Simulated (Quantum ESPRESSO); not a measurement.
# CrI2: which magnetic order is lowest

Wanted: the moments of CrI2 and the energy of each order that was tried.

Program: Quantum ESPRESSO 7.5. Level of theory: PBEsol with U = 3.5 eV on Cr d (ortho-atomic projectors); plane waves with GBRV 1.5 PBEsol potentials, no spin-orbit coupling. Results are calculated unless marked as measured.

Most raw output is cut from this account.

### Step 1. Starting point

The structure is monoclinic, space group C2/m (No. 12). The conventional cell has a = 7.871 Å, b = 3.947 Å, c = 8.096 Å, α = 90.00°, β = 115.40°, γ = 90.00°. Nearest to Cr lie 6 I at 2.74 to 3.37 Å. Nearest to I lie 3 Cr at 2.74 to 3.37 Å. Farther neighbours and most contacts between anions are not listed.

Structure file:

```cif
data_structure
_symmetry_space_group_name_H-M 'C2/m'
_symmetry_Int_Tables_number 12
_cell_length_a 7.8709
_cell_length_b 3.9470
_cell_length_c 8.0964
_cell_angle_alpha 90.000
_cell_angle_beta 115.397
_cell_angle_gamma 90.000
_cell_volume 227.21
loop_
_atom_site_label
_atom_site_type_symbol
_atom_site_symmetry_multiplicity
_atom_site_Wyckoff_symbol
_atom_site_fract_x
_atom_site_fract_y
_atom_site_fract_z
_atom_site_occupancy
Cr1 Cr 2 a 0.00000 0.00000 0.00000 1
I1 I 4 i 0.27636 0.00000 0.77674 1
```

The cell comes from Materials Project 2023-11-01, a database of computed structures, and need not be the stable phase.

### Step 2. Run 1 (ferro +)

The signs are those of the starting moments on the seeded atoms, the atoms that are given a moment.

pw.in

```
&CONTROL
  calculation = 'scf'
  prefix = 'pwscf'
  outdir = './tmp'
  pseudo_dir = './pseudo'
  disk_io = 'nowf'
/
&SYSTEM
  ibrav = 0
  nat = 3
  ntyp = 2
  ecutwfc = 40
  ecutrho = 280
  nbnd = 23
  occupations = 'smearing'
  smearing = 'fd'
  degauss = 0.00367493
  nspin = 2
  starting_magnetization(1) = 0.2143
  starting_magnetization(2) = 0
/
&ELECTRONS
  conv_thr = 6d-09
  electron_maxstep = 150
  mixing_beta = 0.3
/
ATOMIC_SPECIES
Cr     51.9961 cr_pbesol_v1.5.uspp.F.UPF
I     126.9045 i_pbesol_v1.uspp.F.UPF
CELL_PARAMETERS bohr
   7.4369264566   -3.7293423816    0.0000000000
   7.4369264566    3.7293423816    0.0000000000
  -6.5620645191    0.0000000000   13.8212603440
ATOMIC_POSITIONS crystal
Cr      0.0000000000    0.0000000000    0.0000000000
I       0.2763630000    0.2763630000    0.7767380000
I       0.7236370000    0.7236370000    0.2232620000
K_POINTS automatic
6 6 6 0 0 0
HUBBARD {ortho-atomic}
U Cr-3d 3.5000
```

Launch:

```sh
$ OMP_NUM_THREADS=1 mpirun -n 4 pw.x -nk 4 -in pw.in > pw.out
```

Wall time 55 s (4 MPI ranks of Arm Neoverse V2, shared host); peak memory 0.71 GiB.

Spin moment in the atom's sphere by atom:

| atom | spin moment in the atom's sphere (μB) |
| --- | --- |
| Cr1 | 3.77 |
| I2 | -0.07 |
| I3 | -0.07 |

Read from the output:

```yaml
smearing_term_ts: 1.17e-7 eV
magnetization: 4 μB
absolute_magnetization: 4.452 μB
final_state: ferromagnetic
```

### Step 3. Start 2: antiferro q=(1/2,1/2,0) +−

This order needs a doubled cell of 6 atoms. The wavevector q is in fractions of the reciprocal vectors of the crystal's primitive cell, as the cells of these inputs are built from it; moments change sign between cells as cos(2π q·R).

pw.in

```
&CONTROL
  calculation = 'scf'
  prefix = 'pwscf'
  outdir = './tmp'
  pseudo_dir = './pseudo'
  disk_io = 'nowf'
/
&SYSTEM
  ibrav = 0
  nat = 6
  ntyp = 3
  ecutwfc = 40
  ecutrho = 280
  nbnd = 38
  occupations = 'smearing'
  smearing = 'fd'
  degauss = 0.00367493
  nspin = 2
  starting_magnetization(1) = 0.2143
  starting_magnetization(2) = -0.2143
  starting_magnetization(3) = 0
/
&ELECTRONS
  conv_thr = 1.2d-08
  electron_maxstep = 150
  mixing_beta = 0.3
/
ATOMIC_SPECIES
Cr1    51.9961 cr_pbesol_v1.5.uspp.F.UPF
Cr2    51.9961 cr_pbesol_v1.5.uspp.F.UPF
I     126.9045 i_pbesol_v1.uspp.F.UPF
CELL_PARAMETERS bohr
  14.8738529132   -7.4586847632    0.0000000000
  14.8738529132    0.0000000000    0.0000000000
  -6.5620645191    0.0000000000   13.8212603440
ATOMIC_POSITIONS crystal
Cr1     0.0000000000    0.0000000000    0.0000000000
Cr2     0.5000000000    0.0000000000    0.0000000000
I       0.0000000000    0.2763630000    0.7767380000
I       0.5000000000    0.2763630000    0.7767380000
I       0.0000000000    0.7236370000    0.2232620000
I       0.5000000000    0.7236370000    0.2232620000
K_POINTS automatic
3 6 6 0 0 0
HUBBARD {ortho-atomic}
U Cr1-3d 3.5000
U Cr2-3d 3.5000
```

Elapsed: 2.9 min, on 4 MPI ranks; peak memory 1.6 GiB; 12 min of CPU time.

Spin moment in the atom's sphere by atom:

| atom | spin moment in the atom's sphere (μB) |
| --- | --- |
| Cr1 | 3.76 |
| Cr2 | -3.76 |
| I3 | 0.08 |
| I4 | -0.08 |
| I5 | 0.08 |
| I6 | -0.08 |

Read from the output:

```yaml
smearing_term_ts: 1.20e-8 eV
magnetization: 0 μB
absolute_magnetization: 8.899 μB
final_state: antiferromagnetic
```

### Step 4. Run 3, typed as antiferro q=(0,1/2,0) +−

The cell is doubled to 6 atoms to hold this order.

pw.in

```
&CONTROL
  calculation = 'scf'
  prefix = 'pwscf'
  outdir = './tmp'
  pseudo_dir = './pseudo'
  disk_io = 'nowf'
/
&SYSTEM
  ibrav = 0
  nat = 6
  ntyp = 3
  ecutwfc = 40
  ecutrho = 280
  nbnd = 38
  occupations = 'smearing'
  smearing = 'fd'
  degauss = 0.00367493
  nspin = 2
  starting_magnetization(1) = 0.2143
  starting_magnetization(2) = -0.2143
  starting_magnetization(3) = 0
/
&ELECTRONS
  conv_thr = 1.2d-08
  electron_maxstep = 150
  mixing_beta = 0.3
/
ATOMIC_SPECIES
Cr1    51.9961 cr_pbesol_v1.5.uspp.F.UPF
Cr2    51.9961 cr_pbesol_v1.5.uspp.F.UPF
I     126.9045 i_pbesol_v1.uspp.F.UPF
CELL_PARAMETERS bohr
   7.4369264566   -3.7293423816    0.0000000000
  14.8738529132    7.4586847632    0.0000000000
  -6.5620645191    0.0000000000   13.8212603440
ATOMIC_POSITIONS crystal
Cr1     0.0000000000    0.0000000000    0.0000000000
Cr2     0.0000000000    0.5000000000    0.0000000000
I       0.2763630000    0.1381815000    0.7767380000
I       0.2763630000    0.6381815000    0.7767380000
I       0.7236370000    0.3618185000    0.2232620000
I       0.7236370000    0.8618185000    0.2232620000
K_POINTS automatic
6 3 6 0 0 0
HUBBARD {ortho-atomic}
U Cr1-3d 3.5000
U Cr2-3d 3.5000
```

It took 3.2 min on 4 MPI ranks; peak memory 1.4 GiB.

Spin moment in the atom's sphere by atom:

| atom | spin moment in the atom's sphere (μB) |
| --- | --- |
| Cr1 | 3.75 |
| Cr2 | -3.75 |
| I3 | 0.01 |
| I4 | -0.01 |
| I5 | -0.01 |
| I6 | 0.01 |

Read from the output:

```yaml
smearing_term_ts: 2.40e-8 eV
magnetization: 0 μB
absolute_magnetization: 8.772 μB
final_state: antiferromagnetic
```

### Step 5. Run 4 (no spin polarisation)

pw.in

```
&CONTROL
  calculation = 'scf'
  prefix = 'pwscf'
  outdir = './tmp'
  pseudo_dir = './pseudo'
  disk_io = 'nowf'
/
&SYSTEM
  ibrav = 0
  nat = 3
  ntyp = 2
  ecutwfc = 40
  ecutrho = 280
  nbnd = 21
  occupations = 'smearing'
  smearing = 'fd'
  degauss = 0.00367493
/
&ELECTRONS
  conv_thr = 6d-09
  electron_maxstep = 150
  mixing_beta = 0.3
/
ATOMIC_SPECIES
Cr     51.9961 cr_pbesol_v1.5.uspp.F.UPF
I     126.9045 i_pbesol_v1.uspp.F.UPF
CELL_PARAMETERS bohr
   7.4369264566   -3.7293423816    0.0000000000
   7.4369264566    3.7293423816    0.0000000000
  -6.5620645191    0.0000000000   13.8212603440
ATOMIC_POSITIONS crystal
Cr      0.0000000000    0.0000000000    0.0000000000
I       0.2763630000    0.2763630000    0.7767380000
I       0.7236370000    0.7236370000    0.2232620000
K_POINTS automatic
6 6 6 0 0 0
HUBBARD {ortho-atomic}
U Cr-3d 3.5000
```

Elapsed: 57 s, on 4 MPI ranks; peak memory 0.45 GiB; 3.8 min of CPU time.

Read from the output:

| Property | Result |
| --- | --- |
| smearing term TS | 9.95e-9 eV |
| final state | non-magnetic (no spin polarisation) |

### Step 6. A faulty input

One input was spoiled on purpose, to see how the program answers.

pw.in

```
&CONTROL
  calculation = 'scf'
  prefix = 'pwscf'
  outdir = './tmp'
  pseudo_dir = './pseudo'
  disk_io = 'nowf'
/
&SYSTEM
  ibrav = 0
  nat = 3
  ntyp = 2
  encut = 500
  ecutwfc = 40
  ecutrho = 280
  nbnd = 23
  occupations = 'smearing'
  smearing = 'fd'
  degauss = 0.00367493
  nspin = 2
  starting_magnetization(1) = 0.2143
  starting_magnetization(2) = 0
/
&ELECTRONS
  conv_thr = 6d-09
  electron_maxstep = 100
  mixing_beta = 0.3
/
ATOMIC_SPECIES
Cr     51.9961 cr_pbesol_v1.5.uspp.F.UPF
I     126.9045 i_pbesol_v1.uspp.F.UPF
CELL_PARAMETERS angstrom
   3.9354520000   -1.9734830000    0.0000000000
   3.9354520000    1.9734830000    0.0000000000
  -3.4724950000    0.0000000000    7.3138960000
ATOMIC_POSITIONS crystal
Cr      0.0000000000    0.0000000000    0.0000000000
I       0.2763630000    0.2763630000    0.7767380000
I       0.7236370000    0.7236370000    0.2232620000
K_POINTS automatic
6 6 6 0 0 0
HUBBARD {ortho-atomic}
U Cr-3d 3.5000
```

The job ended after 0.73 s (4 MPI ranks; peak memory 0.05 GiB).

The program refused the input before any cycle.

The program's message: “read_namelists (1): bad line in namelist &system: " encut = 500" (error could be in the previous line)”

The fault put into the input: a keyword of another program.

### Step 7. Energies of the orders

An order is kept where moments of 0.15 μB or more survive with the typed signs; meshes match where a doubled cell samples the same k points as the first cell.

Orders:

| start | final state | typed order kept | energy over the lowest (meV a seeded atom) | largest site moment (μB) | net moment (μB a cell of the first run) | mesh matched | CPU time (s) |
| --- | --- | --- | --- | --- | --- | --- | --- |
| ferro + | ferromagnetic | yes | 2.731 | 3.767 | 4 | yes | 219 |
| antiferro q=(1/2,1/2,0) +- | antiferromagnetic | yes | 0 | 3.759 | 0 | yes | 692.7 |
| antiferro q=(0,1/2,0) +- | antiferromagnetic | yes | 8.566 | 3.749 | 0 | yes | 772.8 |
| no spin polarisation | non-magnetic | - | 3396 | 0 | 0 | yes | 226.4 |

### Step 8. Couplings from the energies

E = −Σ J e·e over ordered pairs of unit vectors, so each pair counts twice. As many shells are taken as there are differences of energy, so the couplings are solved for and no residual tests the model; further shells are folded in, and shells whose pairs keep their relative signs in all orders cancel and are not probed. Couplings from the energies:

| pair | distance (Å) | neighbours an atom | J (meV) |
| --- | --- | --- | --- |
| Cr-Cr | 3.947 | 2 | 1.8 |
| Cr-Cr | 4.403 | 4 | -0.3414 |

### Step 9. The lowest state again, with its states saved

pw.in

```
&CONTROL
  calculation = 'scf'
  prefix = 'pwscf'
  outdir = './tmp'
  pseudo_dir = './pseudo'
  disk_io = 'low'
/
&SYSTEM
  ibrav = 0
  celldm(1) = 8
  nat = 6
  ntyp = 3
  ecutwfc = 40
  ecutrho = 280
  nbnd = 42
  occupations = 'smearing'
  smearing = 'fd'
  degauss = 0.00367493
  nspin = 2
  starting_magnetization(1) = 0.2143
  starting_magnetization(2) = -0.2143
  starting_magnetization(3) = 0
/
&ELECTRONS
  conv_thr = 1.2d-08
  electron_maxstep = 150
  mixing_beta = 0.3
/
ATOMIC_SPECIES
Cr1    51.9961 cr_pbesol_v1.5.uspp.F.UPF
Cr2    51.9961 cr_pbesol_v1.5.uspp.F.UPF
I     126.9045 i_pbesol_v1.uspp.F.UPF
CELL_PARAMETERS alat
   1.8592316141527   -0.9323355954012    0.0000000000000
   1.8592316141527    0.0000000000000    0.0000000000000
  -0.8202580648915    0.0000000000000    1.7276575429995
ATOMIC_POSITIONS crystal
Cr1     0.0000000000    0.0000000000    0.0000000000
Cr2     0.5000000000    0.0000000000    0.0000000000
I       0.0000000000    0.2763630000    0.7767380000
I       0.5000000000    0.2763630000    0.7767380000
I       0.0000000000    0.7236370000    0.2232620000
I       0.5000000000    0.7236370000    0.2232620000
K_POINTS automatic
3 6 6 0 0 0
HUBBARD {ortho-atomic}
U Cr1-3d 3.5000
U Cr2-3d 3.5000
```

It took 3.4 min on 4 MPI ranks; peak memory 1.5 GiB.

Numbers from this step:

```yaml
smearing_term_ts: 1.20e-8 eV
magnetization: 0 μB
absolute_magnetization: 8.899 μB
final_state: antiferromagnetic
largest_moment: 3.759 μB
```

### Step 10. Projections on atomic orbitals

projwfc.x projects the saved states on orthogonalised atomic orbitals of the pseudopotential files.

It took 2.9 s on 4 MPI ranks; peak memory 0.49 GiB; 12 s of CPU time.

| atom | moment in the sphere (μB) | Löwdin moment (μB) | Löwdin charge (e) |
| --- | --- | --- | --- |
| Cr1 | 3.759 | 4.162 | 13.051 |
| Cr2 | -3.759 | -4.162 | 13.051 |
| I3 | 0.083 | 0.143 | 7.371 |
| I4 | -0.083 | -0.143 | 7.371 |
| I5 | 0.083 | 0.143 | 7.371 |
| I6 | -0.083 | -0.143 | 7.371 |

### Step 11. Occupations of the corrected shells in the lowest state

Occupations of the Hubbard shells:

| block | type | shell | spin | electrons | occupation numbers |
| --- | --- | --- | --- | --- | --- |
| 1 | Cr1 | 3d | up | 4.284 | 0.362 0.976 0.981 0.982 0.983 |
| 1 | Cr1 | 3d | down | 0.2142 | 0.014 0.015 0.020 0.037 0.128 |
| 2 | Cr2 | 3d | up | 0.2142 | 0.014 0.015 0.020 0.037 0.128 |
| 2 | Cr2 | 3d | down | 4.284 | 0.362 0.976 0.981 0.982 0.983 |

### Step 12. Results

- lowest state found: antiferromagnetic (from antiferro q=(1/2,1/2,0) +-)
- largest site moment: 3.76 μB
- next state with moments: ferromagnetic, 2.73 meV a seeded atom higher
- state without moments (under the same U): 3396 meV a seeded atom higher
- J of the weightiest shell (Cr-Cr, 3.95 Å; E = −Σ J e·e, ordered pairs): 1.80 meV

In words: The two lowest states lie so close that the mesh, the smearing, the functional or spin–orbit coupling could swap them. Under a U the spinless run pays the Hubbard penalty of a partly filled shell, so its energy overstates what forming the moments gains. The largest moment changes by 0.48 % between the kept orders, as for well localised moments. The largest moment reads 3.76 μB in the sphere and 4.16 μB by Löwdin projection; a site moment hangs on how space is shared out. This is the lowest of 4 collinear or spinless starts, no proof of the ground state.

[Logs and program files are shortened in this print: banners, set-up blocks, solver, clock and traceback lines can be left out without a mark of their own.]

[Logs are printed without paths, hosts, clocks, repeated set-up lines and the standing remarks that a program may print on its own settings, such as how far it seeks lower states.]

[Hosts, paths, dates, database ids (printed as entryN), source tags and the programs' standing remarks are cut or masked in the printed files.]

[Where a cell is said to come from a database of computed structures, the database is the Materials Project.]
